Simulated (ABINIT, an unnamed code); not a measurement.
# How the form of the self-energy moves the gap of AlHO2 (Pnnm)

Wanted: the gap of AlHO2 (Pnnm) under several approximations, with cost.

Calculated with ABINIT 10.8.3; LDA and many-body steps on it, plane waves.

## 1. The starting structure

It takes space group Pnnm (No. 58, orthorhombic). Conventional cell: a = 4.186 Å, b = 4.734 Å, c = 2.863 Å, α = 90.00°, β = 90.00°, γ = 90.00°. Al has 6 O at 1.93 to 1.96 Å nearest. Nearest to H lie 2 O at 1.21 Å. O has 1 H at 1.21 Å and 3 Al at 1.93 to 1.96 Å nearest. Farther neighbours and most contacts between anions are not listed.

The cell and positions are those that the Materials Project relaxed with its own functionals (PBE, PBE+U or r2SCAN), kept fixed.

## 2. Empty states on the mesh, 2×2×4 mesh, 116 bands

This step: ABINIT 10.8.3; DFT, LDA, plane waves, norm-conserving pseudopotentials.

The sums over transitions need many empty states on a uniform mesh; this step solves for them.

File run.abi:

```
acell 3*1.0 Angstrom
rprim 
  4.186247000000 0.000000000000 0.000000000000
  0.000000000000 4.734166000000 0.000000000000
  0.000000000000 0.000000000000 2.862746000000
ntypat 3
znucl 13 1 8
natom 8
typat 1 1 2 2 3 3 3 3
xred 
  0.500000000000 0.500000000000 0.500000000000
  0.000000000000 -0.000000000000 0.000000000000
  0.500000000000 -0.000000000000 0.500000000000
  0.000000000000 0.500000000000 0.000000000000
  0.739083000000 0.145168000000 0.500000000000
  0.260917000000 0.854832000000 0.500000000000
  0.760917000000 0.645168000000 0.000000000000
  0.239083000000 0.354832000000 0.000000000000
pp_dirpath "pseudos"
pseudos "Al.upf, H.upf, O.upf"
ecut 36
ngkpt 2 2 4
nshiftk 1
shiftk 0 0 0
kptopt 1
chksymbreak 0
irdden 1
istwfk *1
nband 116
prtvol 0
optdriver 6
gwr_task "HDIAGO"
paral_kgb 0
occopt 1
indata_prefix "in"
outdata_prefix "out"
tmpdata_prefix "tmp"
```

Started as:

```
> OMP_NUM_THREADS=1 mpirun -n 4 abinit run.abi > log
```

The program printed:

```text
.Version 10.8.3 of ABINIT. v10.8.2 released Aug 2026.

 Symmetries : space group Pn n m (# 58); Bravais oP (primitive ortho.)
[... echo of the input left out ...]
== DATASET  1 ==================================================================
-   mpi_nproc: 4, omp_nthreads: 1 (-1 if OMP is not activated)

--- !DatasetInfo
iteration_state: {dtset: 1, }
dimensions: {natom: 8, nkpt: 12, mband: 116, nsppol: 1, nspinor: 1, nspden: 1, mpw: 3976, }
cutoff_energies: {ecut:  36.0, pawecutdg:  -1.0, }
[...]
Direct band gap semiconductor
 Fundamental gap:     5.900 (eV)
   VBM:     4.444 (eV) at k: [ 0.0000E+00,  0.0000E+00,  0.0000E+00]
   CBM:    10.344 (eV) at k: [ 0.0000E+00,  0.0000E+00,  0.0000E+00]
 Direct gap:         5.900 (eV) at k: [ 0.0000E+00,  0.0000E+00,  0.0000E+00]

== END DATASET(S) ==============================================================
================================================================================

 -outvars: echo values of variables after computation  --------
           etotal      0.0000000000E+00
            nband         116
             nkpt          12
          spgroup          58
 [... the other variables as echoed above ...]

 Calculation completed.
```

Elapsed: 2 min, on 4 MPI ranks of Arm Neoverse V2, shared host; peak memory 3.6 GiB.

Numbers from this step:

| Property | Result |
| --- | --- |
| gap | 5.900 eV |
| k of the valence top | 0, 0, 0 |
| k of the conduction bottom | 0, 0, 0 |
| least direct gap | 5.900 eV |
| k points computed | 12 |
| lowest point of the top converged band, above the valence top | 69.2230 eV |

On this mesh the gap is 5.900 eV.

The density comes from a self-consistent run that is not shown.

## 3. Screening, 2×2×4 mesh, 53 bands, screening to 114.3 eV

The RPA dielectric matrix is built and inverted for each q.

This step: RPA screening on LDA, plane waves, norm-conserving pseudopotentials.

run.abi, as its differences from that of step 2:

```diff
@@ -26,10 +26,11 @@
 chksymbreak 0
-irdden 1
 istwfk *1
-nband 116
-prtvol 0
-optdriver 6
-gwr_task "HDIAGO"
-paral_kgb 0
 occopt 1
+irdwfk 1
+optdriver 3
+nband 53
+ecuteps 4.2
+inclvkb 2
+awtr 1
+symchi 1
 indata_prefix "in"
```

The program printed:

```text
.Version 10.8.3 of ABINIT. v10.8.2 released Aug 2026.

 Symmetries : space group Pn n m (# 58); Bravais oP (primitive ortho.)
[... echo of the input left out ...]
== DATASET  1 ==================================================================
-   mpi_nproc: 4, omp_nthreads: 1 (-1 if OMP is not activated)

--- !DatasetInfo
iteration_state: {dtset: 1, }
dimensions: {natom: 8, nkpt: 12, mband: 53, nsppol: 1, nspinor: 1, nspden: 1, mpw: 3976, }
cutoff_energies: {ecut:  36.0, pawecutdg:  -1.0, }
electrons: {nelect:   3.20000000E+01, charge:   0.00000000E+00, occopt:   1.00000000E+00, tsmear:   1.00000000E-02, }

 SCREENING: Calculation of the susceptibility and dielectric matrices

 Based on a program developped by R.W. Godby, V. Olevano, G. Onida, and L. Reining.
 Incorporated in ABINIT by V. Olevano, G.-M. Rignanese, and M. Torrent.
.Using double precision arithmetic ; gwpc =  8

[... cell and pseudopotentials left out ...]
--------------------------------------------------------------------------------

 ==== K-mesh for the wavefunctions ====
 Number of points in the irreducible wedge :    12
[... list of points left out ...]
 Together with  8 symmetry operations and time-reversal symmetry
 yields    16 points in the full Brillouin Zone.

 ==== Q-mesh for the screening function ====
 Number of points in the irreducible wedge :    12
[... list of points left out ...]
 Together with  8 symmetry operations and time-reversal symmetry
 yields    16 points in the full Brillouin Zone.

 setmesh: FFT mesh size selected  =    30x   36x   20
          total number of points  =        21600

 vcoul_init : cutoff-mode = AUXILIARY_FUNCTION
 q-points for optical limit:   1
     1)      0.000010    0.000020    0.000030

- screening: taking advantage of time-reversal symmetry
- Maximum band index for partially occupied states nbvw = 16
- Remaining bands to be divided among processors   nbcw = 37
- Number of bands treated by each node ~9

 Number of electrons calculated from density =   32.0000; Expected =   32.0000
 average of density, n =  0.083580
 r_s =    1.4188
 omega_plasma =   27.8873 [eV]

 calculating chi0 at frequencies [eV] :
  1    0.000000E+00    0.000000E+00
  2    0.000000E+00    2.788732E+01

--------------------------------------------------------------------------------
  q-point number  1        q = ( 0.000000, 0.000000, 0.000000) [r.l.u.]
--------------------------------------------------------------------------------
[... chi0 elements left out ...]
 For q-point:  0.000010 0.000020 0.000030
  dielectric constant =   3.0618
  dielectric constant without local fields =   3.2675

  Average fulfillment of the sum rule on Im[epsilon] for q-point    1 :     39.00  [%]
[... wings left out ...]
  q-point number  2        q = ( 0.500000, 0.000000, 0.000000) [r.l.u.]
--------------------------------------------------------------------------------
[... chi0 elements left out ...]
  Average fulfillment of the sum rule on Im[epsilon] for q-point    2 :     51.30  [%]

 [... 10 further q-points ...]
```

Run time: 13 s. Hardware: 4 MPI ranks; peak memory 0.91 GiB; 53 s of CPU time.

This step gave:

| Quantity | Value |
| --- | --- |
| ε∞ with local fields, on this mesh, along the program's q direction | 3.062 |
| the same without local fields | 3.268 |
| plasma frequency | 27.89 eV |
| plane waves in the screening matrix | 163 |

Local fields lower ε∞ by 6 %. On a Γ-centred mesh this coarse the value itself is usually too large, while a short band sum pulls it down.

## 4. G0W0, Godby-Needs plasmon pole

The self-energy is evaluated for the states that the input lists, and the levels follow from it, in one-shot runs by the linearised quasiparticle equation.

This step: G0W0 on LDA, plane waves, norm-conserving pseudopotentials.

run.abi, as its differences from that of step 3:

```diff
@@ -29,8 +29,15 @@
 irdwfk 1
-optdriver 3
+optdriver 4
 nband 53
+gwcalctyp 0
+ecutsigx 36
+symsigma 1
+nkptgw 1
+kptgw 
+  0.0000000000 0.0000000000 0.0000000000
+bdgw 
+  15 18
 ecuteps 4.2
-inclvkb 2
-awtr 1
-symchi 1
+irdscr 1
+ppmodel 1
 indata_prefix "in"
```

The program printed:

```text
.Version 10.8.3 of ABINIT. v10.8.2 released Aug 2026.

 Symmetries : space group Pn n m (# 58); Bravais oP (primitive ortho.)
[... echo of the input left out ...]
== DATASET  1 ==================================================================
-   mpi_nproc: 4, omp_nthreads: 1 (-1 if OMP is not activated)

--- !DatasetInfo
iteration_state: {dtset: 1, }
dimensions: {natom: 8, nkpt: 12, mband: 53, nsppol: 1, nspinor: 1, nspden: 1, mpw: 3976, }
cutoff_energies: {ecut:  36.0, pawecutdg:  -1.0, }
electrons: {nelect:   3.20000000E+01, charge:   0.00000000E+00, occopt:   1.00000000E+00, tsmear:   1.00000000E-02, }

 SIGMA: Calculation of the GW corrections

 Based on a program developped by R.W. Godby, V. Olevano, G. Onida, and L. Reining.
 Incorporated in ABINIT by V. Olevano, G.-M. Rignanese, and M. Torrent.
.Using double precision arithmetic ; gwpc =  8

[... cell and pseudopotentials left out ...]
--------------------------------------------------------------------------------

 ==== K-mesh for the wavefunctions ====
 Number of points in the irreducible wedge :    12
[... list of points left out ...]
 Together with  8 symmetry operations and time-reversal symmetry
 yields    16 points in the full Brillouin Zone.

 ==== Q-mesh for screening function ====
 Number of points in the irreducible wedge :    12
[... list of points left out ...]
 Together with  8 symmetry operations and time-reversal symmetry
 yields    16 points in the full Brillouin Zone.

 vcoul_init : cutoff-mode = AUXILIARY_FUNCTION
 q-points for optical limit:   1
     1)      0.000010    0.000020    0.000030
 setmesh: FFT mesh size selected  =    48x   54x   32
          total number of points  =        82944

 Number of electrons calculated from density =   32.0000; Expected =   32.0000
 average of density, n =  0.083580
 r_s =    1.4188
 omega_plasma =   27.8873 [eV]

 === KS Band Gaps ===
  >>>> For spin  1
   Minimum direct gap =   5.9000 [eV], located at k-point      :   0.0000  0.0000  0.0000
   Fundamental gap    =   5.9000 [eV], Top of valence bands at :   0.0000  0.0000  0.0000
                                       Bottom of conduction at :   0.0000  0.0000  0.0000
 SIGMA fundamental parameters:
 PLASMON POLE MODEL  1
 number of plane-waves for SigmaX                 3947
 number of plane-waves for SigmaC and W            163
 number of plane-waves for wavefunctions          3947
 number of bands                                    53
 number of independent spin polarizations            1
 number of spinorial components                      1
 number of k-points in IBZ                          12
 number of q-points in IBZ                          12
 number of symmetry operations                       8
 number of k-points in BZ                           16
 number of q-points in BZ                           16
 number of frequencies for dSigma/dE                 9
 frequency step for dSigma/dE [eV]                0.25
 number of omega for Sigma on real axis              0
 max omega for Sigma on real axis  [eV]           0.00
 zcut for avoiding poles [eV]                     0.10

 EPSILON^-1 parameters (SCR file):
 dimension of the eps^-1 matrix on file            163
 dimension of the eps^-1 matrix used               163
 number of plane-waves for wavefunctions          3947
 number of bands                                    53
 number of q-points in IBZ                          12
 number of frequencies                               2
 number of real frequencies                          1
 number of imag frequencies                          1

 matrix elements of self-energy operator (all in [eV])

 Perturbative Calculation

--- !SelfEnergy_ee
iteration_state: {dtset: 1, }
kpoint     : [   0.000,    0.000,    0.000, ]
spin       : 1
KS_gap     :    5.900
QP_gap     :    8.306
Delta_QP_KS:    2.406
data: !SigmaeeData |
     Band     E0 <VxcDFT>   SigX SigC(E0)      Z dSigC/dE  Sig(E)    E-E0       E
       15   4.397 -20.446 -25.821   4.590   0.818  -0.222 -21.088  -0.643   3.755
       16   4.444 -20.694 -25.955   4.513   0.819  -0.220 -21.307  -0.613   3.831
       17  10.344 -14.137  -8.926  -3.112   0.855  -0.170 -12.343   1.794  12.138
       18  13.181 -10.275  -4.623  -3.403   0.871  -0.148  -8.315   1.960  15.141

== END DATASET(S) ==============================================================
================================================================================

 -outvars: echo values of variables after computation  --------
           etotal      0.0000000000E+00
            nband          53
             nkpt          12
          spgroup          58
 [... the other variables as echoed above ...]

 Calculation completed.
```

Wall time 3.2 s (4 MPI ranks); peak memory 0.59 GiB.

This step gave:

```
G0W0 gap on the points computed              : 8.307 eV
starting gap on the mesh                     : 5.900 eV
k of the valence top                         : 0, 0, 0
k of the conduction bottom                   : 0, 0, 0
Z at the valence top                         : 0.819
Z at the conduction bottom                   : 0.855
least direct G0W0 gap on the computed points : 8.307 eV
```

The gap on the mesh goes from 5.90 eV to 8.31 eV, a correction of +2.41 eV.

## 5. G0W0, Engel-Farid plasmon pole

run.abi, as its differences from that of step 4:

```diff
@@ -41,3 +41,3 @@
 irdscr 1
-ppmodel 1
+ppmodel 4
 indata_prefix "in"
```

The program printed:

```text
.Version 10.8.3 of ABINIT. v10.8.2 released Aug 2026.

 Symmetries : space group Pn n m (# 58); Bravais oP (primitive ortho.)
[... echo of the input left out ...]
== DATASET  1 ==================================================================
-   mpi_nproc: 4, omp_nthreads: 1 (-1 if OMP is not activated)

--- !DatasetInfo
iteration_state: {dtset: 1, }
dimensions: {natom: 8, nkpt: 12, mband: 53, nsppol: 1, nspinor: 1, nspden: 1, mpw: 3976, }
cutoff_energies: {ecut:  36.0, pawecutdg:  -1.0, }
electrons: {nelect:   3.20000000E+01, charge:   0.00000000E+00, occopt:   1.00000000E+00, tsmear:   1.00000000E-02, }

 SIGMA: Calculation of the GW corrections

 Based on a program developped by R.W. Godby, V. Olevano, G. Onida, and L. Reining.
 Incorporated in ABINIT by V. Olevano, G.-M. Rignanese, and M. Torrent.
.Using double precision arithmetic ; gwpc =  8

[... cell and pseudopotentials left out ...]
--------------------------------------------------------------------------------

 ==== K-mesh for the wavefunctions ====
 Number of points in the irreducible wedge :    12
[... list of points left out ...]
 Together with  8 symmetry operations and time-reversal symmetry
 yields    16 points in the full Brillouin Zone.

 ==== Q-mesh for screening function ====
 Number of points in the irreducible wedge :    12
[... list of points left out ...]
 Together with  8 symmetry operations and time-reversal symmetry
 yields    16 points in the full Brillouin Zone.

 vcoul_init : cutoff-mode = AUXILIARY_FUNCTION
 q-points for optical limit:   1
     1)      0.000010    0.000020    0.000030
 setmesh: FFT mesh size selected  =    48x   54x   32
          total number of points  =        82944

 Number of electrons calculated from density =   32.0000; Expected =   32.0000
[...]
number of k-points in IBZ                          12
 number of q-points in IBZ                          12
 number of symmetry operations                       8
 number of k-points in BZ                           16
 number of q-points in BZ                           16
 number of frequencies for dSigma/dE                 9
 frequency step for dSigma/dE [eV]                0.25
 number of omega for Sigma on real axis              0
 max omega for Sigma on real axis  [eV]           0.00
 zcut for avoiding poles [eV]                     0.10

 EPSILON^-1 parameters (SCR file):
 dimension of the eps^-1 matrix on file            163
 dimension of the eps^-1 matrix used               163
 number of plane-waves for wavefunctions          3947
 number of bands                                    53
 number of q-points in IBZ                          12
 number of frequencies                               2
 number of real frequencies                          1
 number of imag frequencies                          1

 matrix elements of self-energy operator (all in [eV])

 Perturbative Calculation

--- !SelfEnergy_ee
iteration_state: {dtset: 1, }
kpoint     : [   0.000,    0.000,    0.000, ]
spin       : 1
KS_gap     :    5.900
QP_gap     :    8.261
Delta_QP_KS:    2.361
data: !SigmaeeData |
     Band     E0 <VxcDFT>   SigX SigC(E0)      Z dSigC/dE  Sig(E)    E-E0       E
       15   4.397 -20.446 -25.821   4.612   0.833  -0.200 -21.082  -0.636   3.761
       16   4.444 -20.694 -25.955   4.546   0.834  -0.199 -21.291  -0.596   3.847
       17  10.344 -14.137  -8.926  -3.179   0.869  -0.151 -12.372   1.765  12.109
       18  13.181 -10.275  -4.623  -3.467   0.883  -0.132  -8.345   1.930  15.111

== END DATASET(S) ==============================================================
================================================================================

 -outvars: echo values of variables after computation  --------
           etotal      0.0000000000E+00
            nband          53
             nkpt          12
          spgroup          58
 [... the other variables as echoed above ...]

 Calculation completed.
```

Elapsed: 3 s, on 4 MPI ranks; peak memory 0.17 GiB.

Numbers from this step:

```
G0W0 gap on the points computed              : 8.262 eV
starting gap on the mesh                     : 5.900 eV
k of the valence top                         : 0, 0, 0
k of the conduction bottom                   : 0, 0, 0
Z at the valence top                         : 0.834
Z at the conduction bottom                   : 0.869
least direct G0W0 gap on the computed points : 8.262 eV
```

Against G0W0 in ABINIT (2×2×4 mesh, 53 bands, screening to 114.3 eV, Godby-Needs plasmon pole), the gap moves by −0.045 eV.

## 6. G0W0, von der Linden-Horsch plasmon pole

run.abi, as its differences from that of step 5:

```diff
@@ -41,3 +41,3 @@
 irdscr 1
-ppmodel 4
+ppmodel 3
 indata_prefix "in"
```

The program printed:

```text
.Version 10.8.3 of ABINIT. v10.8.2 released Aug 2026.

 Symmetries : space group Pn n m (# 58); Bravais oP (primitive ortho.)
[... echo of the input left out ...]
== DATASET  1 ==================================================================
-   mpi_nproc: 4, omp_nthreads: 1 (-1 if OMP is not activated)

--- !DatasetInfo
iteration_state: {dtset: 1, }
dimensions: {natom: 8, nkpt: 12, mband: 53, nsppol: 1, nspinor: 1, nspden: 1, mpw: 3976, }
cutoff_energies: {ecut:  36.0, pawecutdg:  -1.0, }
[...]
16   4.444 -20.694 -25.955   4.521   0.878  -0.139 -21.344  -0.649   3.795
       17  10.344 -14.137  -8.926  -3.213   0.903  -0.107 -12.333   1.804  12.147
       18  13.181 -10.275  -4.623  -3.576   0.917  -0.090  -8.370   1.905  15.086

== END DATASET(S) ==============================================================
================================================================================

 -outvars: echo values of variables after computation  --------
           etotal      0.0000000000E+00
            nband          53
             nkpt          12
          spgroup          58
 [... the other variables as echoed above ...]

 Calculation completed.
```

Elapsed: 3 s, on 4 MPI ranks; peak memory 0.18 GiB; 11 s of CPU time.

This step gave:

* G0W0 gap on the points computed: 8.352 eV
* starting gap on the mesh: 5.900 eV
* k of the valence top: 0, 0, 0
* k of the conduction bottom: 0, 0, 0
* least direct G0W0 gap on the computed points: 8.352 eV

Against G0W0 in ABINIT (2×2×4 mesh, 53 bands, screening to 114.3 eV, Godby-Needs plasmon pole), the gap moves by +0.045 eV.

(Part 1 of 2 ends here.)

[Paths, hosts, dates, memory and timing lines, banners, echoed tables and standing remarks are left out of the program output.]

[Logs are printed without paths, hosts, clocks, repeated set-up lines and the standing remarks that a program may print on its own settings, such as how far it seeks lower states.]

[Runs of the session that timed out or met a known fault of the program may be left out.]

[Hosts, paths, dates, database ids (printed as entryN), source tags and the programs' standing remarks are cut or masked in the printed files.]

[G0W0 gaps are taken among the corrected bands and points alone; a level outside them can change the order at an edge.]

[Where the unnamed code stands beside ABINIT at settings called matched, ABINIT's density can come from a denser mesh and the files from another edition; pairs whose starting gaps differed by over 0.03 eV were left out, so agreement reads better than it is.]
